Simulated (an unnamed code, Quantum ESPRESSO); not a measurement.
# Mode couplings of LuPd3 (Pm-3m) in a second program, part 2 of 2

Each step names its level of theory.

So far, highest frequency, solved or plainly interpolated (cm⁻¹): step 3 (deformation potentials: PseudoDojo files, cutoff 1360.57 …) 195. The relaxed cell has a = 4.018 Å (conventional setting).

In doubt: a PseudoDojo file used here is known to give poor structures and forces, which bears on pressures, cells, forces and phonons.

### 4. Second program, ground state

ph.x needs a tightly converged ground state on the same k mesh; the cell is that of the step before.

This step: DFT PBEsol, scalar-relativistic, plane waves, PseudoDojo 0.4.1 norm-conserving pseudopotentials (Quantum ESPRESSO 7.5).

Input file pw.in:

```
&CONTROL
  calculation = 'scf'
  prefix      = 'x'
  outdir      = './tmp'
  pseudo_dir  = './pseudo'
  tprnfor     = .true.
  tstress     = .true.
/
&SYSTEM
  ibrav       = 1
  celldm(1)   = 7.59216304
  nat         = 4
  ntyp        = 2
  ecutwfc     = 100.0
  ecutrho     = 400.0
  occupations = 'smearing'
  smearing    = 'fd'
  degauss     = 0.00734986
  nbnd        = 56
/
&ELECTRONS
  conv_thr    = 1.0d-11
  mixing_beta = 0.5
/
ATOMIC_SPECIES
 Lu    174.9668  Lu.upf
 Pd    106.4200  Pd.upf
ATOMIC_POSITIONS crystal
 Lu     0.000000000   0.000000000   0.000000000
 Pd     0.000000000   0.500000000   0.500000000
 Pd     0.500000000   0.000000000   0.500000000
 Pd     0.500000000   0.500000000   0.000000000
K_POINTS automatic
 6 6 6 0 0 0
```

On the command line:

```sh
$ OMP_NUM_THREADS=1 mpirun -n 4 pw.x -nk 4 -in pw.in > pw.x.log
```

Output:

```text
Program PWSCF v.7.5

     This program is part of the open-source Quantum ESPRESSO suite
     for quantum simulation of materials; please cite
         "P. Giannozzi et al., J. Phys.:Condens. Matter 21 395502 (2009);
         "P. Giannozzi et al., J. Phys.:Condens. Matter 29 465901 (2017);
         "P. Giannozzi et al., J. Chem. Phys. 152 154105 (2020);
     in publications or presentations arising from this work. More details at

     G-vector sticks info
     --------------------
     sticks:   dense  smooth     PW     G-vecs:    dense   smooth      PW
     Sum        1837    1837    517                59085    59085    9045

     Using Slab Decomposition

     bravais-lattice index     =            1
     lattice parameter (alat)  =       7.5922  a.u.
     unit-cell volume          =     437.6194 (a.u.)^3
     number of atoms/cell      =            4
     number of atomic types    =            2
     number of electrons       =        79.00
     number of Kohn-Sham states=           56
     kinetic-energy cutoff     =     100.0000  Ry
     charge density cutoff     =     400.0000  Ry
     scf convergence threshold =      1.0E-11
     mixing beta               =       0.5000
     number of iterations used =            8  plain     mixing
     Exchange-correlation= PBESOL
                           (   1   4  10   8   0   0   0)

     celldm(1)=   7.592163  celldm(2)=   0.000000  celldm(3)=   0.000000
     celldm(4)=   0.000000  celldm(5)=   0.000000  celldm(6)=   0.000000

     crystal axes: (cart. coord. in units of alat)
               a(1) = (   1.000000   0.000000   0.000000 )
               a(2) = (   0.000000   1.000000   0.000000 )
               a(3) = (   0.000000   0.000000   1.000000 )

     reciprocal axes: (cart. coord. in units 2 pi/alat)
               b(1) = (  1.000000  0.000000  0.000000 )
               b(2) = (  0.000000  1.000000  0.000000 )
               b(3) = (  0.000000  0.000000  1.000000 )

     PseudoPot. # 1 for Lu read from file:
     ./pseudo/Lu.upf
     Pseudo is Norm-conserving + core correction, Zval = 25.0
     Using radial grid of 2008 points,  8 beta functions with:
                l(1) =   0
                l(2) =   0
                l(3) =   1
                l(4) =   1
                l(5) =   2
                l(6) =   2
                l(7) =   3
                l(8) =   3

     PseudoPot. # 2 for Pd read from file:
     ./pseudo/Pd.upf
     Pseudo is Norm-conserving + core correction, Zval = 18.0
     Using radial grid of 1238 points,  6 beta functions with:
                l(1) =   0
                l(2) =   0
                l(3) =   1
                l(4) =   1
                l(5) =   2
                l(6) =   2

     atomic species   valence    mass     pseudopotential
     Lu               25.00   174.96680     Lu( 1.00)
     Pd               18.00   106.42000     Pd( 1.00)

     48 Sym. Ops., with inversion, found

   Cartesian axes

     site n.     atom                  positions (alat units)
         1        Lu     tau(   1) = (   0.0000000   0.0000000   0.0000000  )
         2        Pd     tau(   2) = (   0.0000000   0.5000000   0.5000000  )
         3        Pd     tau(   3) = (   0.5000000   0.0000000   0.5000000  )
         4        Pd     tau(   4) = (   0.5000000   0.5000000   0.0000000  )

     number of k points=    20  Fermi-Dirac smearing, width (Ry)=  0.0073
                       cart. coord. in units 2pi/alat
        k(    1) = (   0.0000000   0.0000000   0.0000000), wk =   0.0092593
        k(    2) = (   0.0000000   0.0000000   0.1666667), wk =   0.0555556
        k(    3) = (   0.0000000   0.0000000   0.3333333), wk =   0.0555556
        k(    4) = (   0.0000000   0.0000000  -0.5000000), wk =   0.0277778
        k(    5) = (   0.0000000   0.1666667   0.1666667), wk =   0.1111111
        k(    6) = (   0.0000000   0.1666667   0.3333333), wk =   0.2222222
        k(    7) = (   0.0000000   0.1666667  -0.5000000), wk =   0.1111111
        k(    8) = (   0.0000000   0.3333333   0.3333333), wk =   0.1111111
        k(    9) = (   0.0000000   0.3333333  -0.5000000), wk =   0.1111111
        k(   10) = (   0.0000000  -0.5000000  -0.5000000), wk =   0.0277778
        k(   11) = (   0.1666667   0.1666667   0.1666667), wk =   0.0740741
        k(   12) = (   0.1666667   0.1666667   0.3333333), wk =   0.2222222
        k(   13) = (   0.1666667   0.1666667  -0.5000000), wk =   0.1111111
        k(   14) = (   0.1666667   0.3333333   0.3333333), wk =   0.2222222
        k(   15) = (   0.1666667   0.3333333  -0.5000000), wk =   0.2222222
        k(   16) = (   0.1666667  -0.5000000  -0.5000000), wk =   0.0555556
        k(   17) = (   0.3333333   0.3333333   0.3333333), wk =   0.0740741
        k(   18) = (   0.3333333   0.3333333  -0.5000000), wk =   0.1111111
        k(   19) = (   0.3333333  -0.5000000  -0.5000000), wk =   0.0555556
        k(   20) = (  -0.5000000  -0.5000000  -0.5000000), wk =   0.0092593

     Dense  grid:    59085 G-vectors     FFT dimensions: (  50,  50,  50)

     Initial potential from superposition of free atoms

     starting charge      78.9958, renormalised to      79.0000
     Starting wfcs are   44 randomized atomic wfcs +   12 random wfcs

     Self-consistent Calculation

     iteration #  1     ecut=   100.00 Ry     beta= 0.50
     Davidson diagonalization with overlap
     ethr =  1.00E-02,  avg # of iterations =  5.0

     total energy              =   -1300.95827989 Ry
     estimated scf accuracy    <       2.91347009 Ry

     iteration #  2     ecut=   100.00 Ry     beta= 0.50
     Davidson diagonalization with overlap
     ethr =  3.69E-03,  avg # of iterations =  2.2

     total energy              =   -1300.69676460 Ry
     estimated scf accuracy    <       9.21781324 Ry

     iteration #  3     ecut=   100.00 Ry     beta= 0.50
     Davidson diagonalization with overlap
     ethr =  3.69E-03,  avg # of iterations =  2.1

     total energy              =   -1302.34104883 Ry
     estimated scf accuracy    <       0.30551842 Ry

     iteration #  4     ecut=   100.00 Ry     beta= 0.50
     Davidson diagonalization with overlap
     ethr =  3.87E-04,  avg # of iterations =  2.2

     total energy              =   -1302.35247516 Ry
     estimated scf accuracy    <       0.04111581 Ry

     iteration #  5     ecut=   100.00 Ry     beta= 0.50
     Davidson diagonalization with overlap
     ethr =  5.20E-05,  avg # of iterations =  2.5

     total energy              =   -1302.35906743 Ry
     estimated scf accuracy    <       0.00165056 Ry

     iteration #  6     ecut=   100.00 Ry     beta= 0.50
     Davidson diagonalization with overlap
     ethr =  2.09E-06,  avg # of iterations =  4.2

     total energy              =   -1302.35942126 Ry
     estimated scf accuracy    <       0.00018428 Ry

     iteration #  7     ecut=   100.00 Ry     beta= 0.50
     Davidson diagonalization with overlap
     ethr =  2.33E-07,  avg # of iterations =  2.0

     total energy              =   -1302.35943379 Ry
     estimated scf accuracy    <       0.00004567 Ry

     iteration #  8     ecut=   100.00 Ry     beta= 0.50
     Davidson diagonalization with overlap
     ethr =  5.78E-08,  avg # of iterations =  2.0

     total energy              =   -1302.35943779 Ry
     estimated scf accuracy    <       0.00000388 Ry

     iteration #  9     ecut=   100.00 Ry     beta= 0.50
     Davidson diagonalization with overlap
     ethr =  4.91E-09,  avg # of iterations =  3.0

     total energy              =   -1302.35943881 Ry
     estimated scf accuracy    <       0.00000034 Ry

     iteration # 10     ecut=   100.00 Ry     beta= 0.50
     Davidson diagonalization with overlap
     ethr =  4.29E-10,  avg # of iterations =  2.0

     total energy              =   -1302.35943886 Ry
     estimated scf accuracy    <       0.00000001 Ry

     iteration # 11     ecut=   100.00 Ry     beta= 0.50
     Davidson diagonalization with overlap
     ethr =  1.74E-11,  avg # of iterations =  3.0

     total energy              =   -1302.35943887 Ry
     estimated scf accuracy    <          2.7E-09 Ry

     iteration # 12     ecut=   100.00 Ry     beta= 0.50
     Davidson diagonalization with overlap
     ethr =  3.39E-12,  avg # of iterations =  2.0

     total energy              =   -1302.35943887 Ry
     estimated scf accuracy    <          6.5E-11 Ry

     iteration # 13     ecut=   100.00 Ry     beta= 0.50
     Davidson diagonalization with overlap
     ethr =  1.00E-13,  avg # of iterations =  3.0

     End of self-consistent calculation

          k = 0.0000 0.0000 0.0000 (  7441 PWs)   bands (ev):

   -63.9703 -63.9345 -63.9345 -35.1959 -29.8275 -29.8275 -29.8275 -29.7456
   -29.7456 -29.7456 -29.5799 -29.5799 -29.5799  -5.9034  -5.9034  -5.9034
    13.0164  15.0370  15.0370  15.1388  15.4528  15.4528  15.4528  16.2259
    16.2259  16.2259  16.2371  16.2371  16.2371  16.2462  17.6600  17.6600
    17.6600  19.0029  19.0029  19.5662  20.0142  20.0142  20.0142  23.5417
    23.5417  23.5417  24.1093  24.1093  26.7057  26.7057  26.7057  31.2388
    31.3891  31.3891  31.3891  33.2554  33.2554  34.3513  34.3513  34.3513

          k = 0.0000 0.0000 0.1667 (  7332 PWs)   bands (ev):

   -63.9682 -63.9366 -63.9345 -35.1962 -29.8206 -29.8206 -29.8165 -29.7477
   -29.7477 -29.7461 -29.5908 -29.5847 -29.5847  -5.9268  -5.9061  -5.9061
    13.3707  15.1887  15.2606  15.3119  15.5418  15.6302  15.6302  16.2153
    16.2153  16.2226  16.2474  16.2474  16.2538  16.2653  17.5194  17.7682
    17.7682  18.8259  19.0296  19.3829  19.4562  19.4562  20.0147  21.7744
    23.4862  23.4862  23.9138  24.8163  26.6213  26.9189  26.9189  30.1504
    31.5985  32.0005  32.0005  33.2497  34.1554  34.3541  34.3541  34.6554

          k = 0.0000 0.0000 0.3333 (  7376 PWs)   bands (ev):

   -63.9627 -63.9420 -63.9345 -35.1969 -29.8038 -29.8038 -29.7904 -29.7545
   -29.7545 -29.7472 -29.6168 -29.5947 -29.5947  -5.9732  -5.9117  -5.9117
[...]
k = 0.0000 0.0000-0.5000 (  7368 PWs)   bands (ev):

[...]
k = 0.0000 0.1667 0.1667 (  7373 PWs)   bands (ev):

[...]
k = 0.0000 0.1667 0.3333 (  7389 PWs)   bands (ev):

[...]
k = 0.0000 0.1667-0.5000 (  7410 PWs)   bands (ev):

[...]
k = 0.0000 0.3333 0.3333 (  7413 PWs)   bands (ev):

[...]
k = 0.0000 0.3333-0.5000 (  7384 PWs)   bands (ev):

[...]
k = 0.0000-0.5000-0.5000 (  7380 PWs)   bands (ev):

[...]
k = 0.1667 0.1667 0.1667 (  7385 PWs)   bands (ev):

[...]
k = 0.1667 0.1667 0.3333 (  7388 PWs)   bands (ev):

[...]
k = 0.1667 0.1667-0.5000 (  7396 PWs)   bands (ev):

[...]
k = 0.1667 0.3333 0.3333 (  7398 PWs)   bands (ev):

[...]
k = 0.1667 0.3333-0.5000 (  7392 PWs)   bands (ev):

[...]
k = 0.1667-0.5000-0.5000 (  7404 PWs)   bands (ev):

[...]
k = 0.3333 0.3333 0.3333 (  7394 PWs)   bands (ev):

[...]
k = 0.3333 0.3333-0.5000 (  7414 PWs)   bands (ev):

[...]
k = 0.3333-0.5000-0.5000 (  7404 PWs)   bands (ev):

[...]
30.9540  30.9540  31.0964  35.6681  35.6681  35.8628  36.0185  38.2113

          k =-0.5000-0.5000-0.5000 (  7400 PWs)   bands (ev):

   -63.9463 -63.9463 -63.9463 -35.1928 -29.8500 -29.8500 -29.8500 -29.8008
   -29.6759 -29.6759 -29.6759 -29.5482 -29.5482  -5.9514  -5.9514  -5.9514
    15.0988  15.1928  15.1928  15.1928  16.2156  16.2288  16.2288  16.2288
    16.2417  16.2417  16.2417  17.0664  17.0664  17.0664  17.7804  17.7804
    17.7804  18.0255  18.0255  19.6802  19.6802  19.6802  20.7944  21.5480
    21.5480  21.5480  23.0310  23.0310  23.0310  26.3698  26.3698  28.6058
    31.1320  31.1320  31.1320  35.1329  35.1329  35.1329  35.6293  38.6979

     the Fermi energy is    19.9527 ev

!    total energy              =   -1302.35943887 Ry
     estimated scf accuracy    <          1.2E-12 Ry
     smearing contrib. (-TS)   =      -0.00706011 Ry
     internal energy E=F+TS    =   -1302.35237876 Ry

     The total energy is F=E-TS. E is the sum of the following terms:
     one-electron contribution =    -452.47938884 Ry
     hartree contribution      =     300.15088774 Ry
     xc contribution           =    -196.88390567 Ry
     ewald contribution        =    -953.13997198 Ry

     convergence has been achieved in  13 iterations

     Forces acting on atoms (cartesian axes, Ry/au):

     atom    1 type  1   force =     0.00000000    0.00000000    0.00000000
     atom    2 type  2   force =     0.00000000    0.00000000    0.00000000
     atom    3 type  2   force =     0.00000000    0.00000000    0.00000000
     atom    4 type  2   force =     0.00000000    0.00000000    0.00000000

     Total force =     0.000000     Total SCF correction =     0.000000

     Computing stress (Cartesian axis) and pressure

          total   stress  (Ry/bohr**3)                   (kbar)     P=       -4.88
  -0.00003317   0.00000000   0.00000000           -4.88        0.00        0.00
   0.00000000  -0.00003317   0.00000000            0.00       -4.88        0.00
   0.00000000   0.00000000  -0.00003317            0.00        0.00       -4.88

     Writing all to output data dir ./tmp/x.save/ :
     XML data file, charge density, pseudopotentials, collected wavefunctions

   JOB DONE.
```

This step gave:

* pressure: -0.488 GPa

With these potentials, mesh and smearing the cell is at -0.49 GPa.

### 5. Second program, linear response: Fermi–Dirac smearing of 0.1 eV

ph.x gives each mode's frequency and linewidth; λ of a mode follows from Gaussian double-delta sums over the k mesh, here at four widths.

Input file ph.in:

```
phonons and couplings
&INPUTPH
  prefix          = 'x'
  outdir          = './tmp'
  tr2_ph          = 1.0d-15
  fildyn          = 'x.dyn'
  fildvscf        = 'dvscf'
  ldisp           = .true.
  nq1             = 2
  nq2             = 2
  nq3             = 2
  electron_phonon = 'simple'
  el_ph_ngauss    = 0
  el_ph_sigma     = 0.00734986
  el_ph_nsigma    = 4
  alpha_mix(1)    = 0.5
  amass(1)        = 174.9668
  amass(2)        = 106.42
/
```

On the command line:

```sh
$ OMP_NUM_THREADS=1 mpirun -n 4 ph.x -nk 4 -in ph.in > ph.x.log
```

Output:

```text
[banner, memory and clock lines left out]
Program PHONON v.7.5

     ./tmp/x.save/

     IMPORTANT: XC functional enforced from input :
     Exchange-correlation= PBESOL
                           (   1   4  10   8   0   0   0)
     Any further DFT definition will be discarded
     Please, verify this is what you really want

     G-vector sticks info

     Reading collected, re-writing distributed wavefunctions in ./tmp/

     Dynamical matrices for ( 2, 2, 2)  uniform grid of q-points
     (   4 q-points):
       N         xq(1)         xq(2)         xq(3)
       1   0.000000000   0.000000000   0.000000000
       2   0.000000000   0.000000000  -0.500000000
       3   0.000000000  -0.500000000  -0.500000000
[...]
Number and degeneracy of irreps per q-point
       N         xq(1)         xq(2)         xq(3)   N irreps
       1   0.000000000   0.000000000   0.000000000       4
[...]
2   0.000000000   0.000000000  -0.500000000       8
        1   1   2   2   1   1   2   2
       3   0.000000000  -0.500000000  -0.500000000       9
        1   1   1   1   2   1   1   2   2
       4  -0.500000000  -0.500000000  -0.500000000       5
        1   2   3   3   3

     Saving dvscf to file. Distribute only q points, not irreducible representations.

     Calculation of q =    0.0000000   0.0000000   0.0000000

     phonons and couplings

     bravais-lattice index     =            1
     lattice parameter (alat)  =       7.5922  a.u.
     unit-cell volume          =     437.6194 (a.u.)^3
     number of atoms/cell      =            4
     number of atomic types    =            2
     kinetic-energy cut-off    =     100.0000  Ry
     charge density cut-off    =     400.0000  Ry
     convergence threshold     =      1.0E-15
     beta                      =       0.5000
     number of iterations used =            4
     Exchange-correlation= PBESOL
                           (   1   4  10   8   0   0   0)

     celldm(1)=    7.59216  celldm(2)=    0.00000  celldm(3)=    0.00000
     celldm(4)=    0.00000  celldm(5)=    0.00000  celldm(6)=    0.00000

     crystal axes: (cart. coord. in units of alat)
               a(1) = (  1.0000  0.0000  0.0000 )
               a(2) = (  0.0000  1.0000  0.0000 )
               a(3) = (  0.0000  0.0000  1.0000 )

     reciprocal axes: (cart. coord. in units 2 pi/alat)
               b(1) = (  1.0000  0.0000  0.0000 )
               b(2) = (  0.0000  1.0000  0.0000 )
               b(3) = (  0.0000  0.0000  1.0000 )

     Atoms inside the unit cell:

     Cartesian axes

     site n.  atom      mass           positions (alat units)
        1  Lu    174.9668   tau(    1) = (    0.00000    0.00000    0.00000  )
        2  Pd    106.4200   tau(    2) = (    0.00000    0.50000    0.50000  )
[...]
k =-0.5000-0.5000-0.5000 (  7400 PWs)   bands (ev):

[...]
k =-1.0000-1.0000-1.0000 (  7441 PWs)   bands (ev):

[...]
23.5417  23.5417  24.1093  24.1093  26.7057  26.7057  26.7057  31.2388
    31.3891  31.3891  31.3891  33.2554  33.2554  34.3513  34.3513  34.3513

     the Fermi energy is    19.9527 ev

     Writing config to output data dir ./tmp/_ph0/x.q_4/x.save/ :
     XML data file

     phonons and couplings

     bravais-lattice index     =            1
     lattice parameter (alat)  =       7.5922  a.u.
     unit-cell volume          =     437.6194 (a.u.)^3
     number of atoms/cell      =            4
     number of atomic types    =            2
     kinetic-energy cut-off    =     100.0000  Ry
     charge density cut-off    =     400.0000  Ry
     convergence threshold     =      1.0E-15
     beta                      =       0.5000
     number of iterations used =            4
     Exchange-correlation= PBESOL
                           (   1   4  10   8   0   0   0)

     celldm(1)=    7.59216  celldm(2)=    0.00000  celldm(3)=    0.00000
     celldm(4)=    0.00000  celldm(5)=    0.00000  celldm(6)=    0.00000

     crystal axes: (cart. coord. in units of alat)
[...]
a(2) = (  0.0000  1.0000  0.0000 )
               a(3) = (  0.0000  0.0000  1.0000 )

     reciprocal axes: (cart. coord. in units 2 pi/alat)
[...]
b(2) = (  0.0000  1.0000  0.0000 )
               b(3) = (  0.0000  0.0000  1.0000 )

     Atoms inside the unit cell:

     Cartesian axes

     site n.  atom      mass           positions (alat units)
[...]
3  Pd    106.4200   tau(    3) = (    0.50000    0.00000    0.50000  )
        4  Pd    106.4200   tau(    4) = (    0.50000    0.50000    0.00000  )

     Computing dynamical matrix for
                    q = (  -0.5000000  -0.5000000  -0.5000000 )

     49 Sym.Ops. (with q -> -q+G )

     G cutoff =  584.0248  (  59085 G-vectors)     FFT grid: ( 50, 50, 50)

     number of k points=    40  Fermi-Dirac smearing, width (Ry)=  0.0073

     PseudoPot. # 1 for Lu read from file:
     ./pseudo/Lu.upf
     Pseudo is Norm-conserving + core correction, Zval = 25.0
     Using radial grid of 2008 points,  8 beta functions with:
[...]
PseudoPot. # 2 for Pd read from file:
     ./pseudo/Pd.upf
     Pseudo is Norm-conserving + core correction, Zval = 18.0
     Using radial grid of 1238 points,  6 beta functions with:
[...]
l(5) =   2
                l(6) =   2

     Mode symmetry, O_h (m-3m)  point group:

     Atomic displacements:
     There are    5 irreducible representations

[...]
Representation     4      3 modes -  To be done

     Representation     5      3 modes -  To be done

     Alpha used in Ewald sum =   2.8000

     Representation #   1 mode #   1

[...]
End of self-consistent calculation

     Convergence has been achieved

     Representation #   2 modes #   2   3

     Self-consistent Calculation

[...]
End of self-consistent calculation

     Convergence has been achieved

     Representation #   3 modes #   4   5   6

     Self-consistent Calculation

[...]
thresh= 4.944E-04 alpha_mix =  0.500 |ddv_scf|^2 =  2.642E-05

      thresh= 5.140E-04 alpha_mix =  0.500 |ddv_scf|^2 =  4.404E-07
```

Hardware: 4 MPI ranks.

The run was cut off at its time limit.

The run did not finish in the time allowed, so it gives no couplings or resistivity.

### 6. What came out

| Quantity | Value |
| --- | --- |
| phonon run of the rows without a label of their own | PBEsol, q 2×2×2, k 6×6×6 |
| softest mode on the q mesh | 75.8 cm⁻¹ at q = (0.5, 0.5, 0.5) |
| highest frequency, solved or plainly interpolated | 195 cm⁻¹ |
| coupling λ by Gaussian sums at 0.2 eV, the unnamed code, PseudoDojo, cutoff 1361 eV, q 2×2×2, k 6×6×6 | 0.287 |

What this shows: In the last run that gave them, λ from the Gaussian sums still varies by a factor of 1.9 between widths of 0.1 and 0.4 eV; these sums hold few wavevectors and leave out the zone centre. The PAW files were made for PBE; under other functionals the run regenerates their frozen core.

[Logs are printed without paths, hosts, clocks, repeated set-up lines and the standing remarks that a program may print on its own settings, such as how far it seeks lower states.]

[Hosts, paths, dates, database ids (printed as entryN), source tags and the programs' standing remarks are cut or masked in the printed files.]
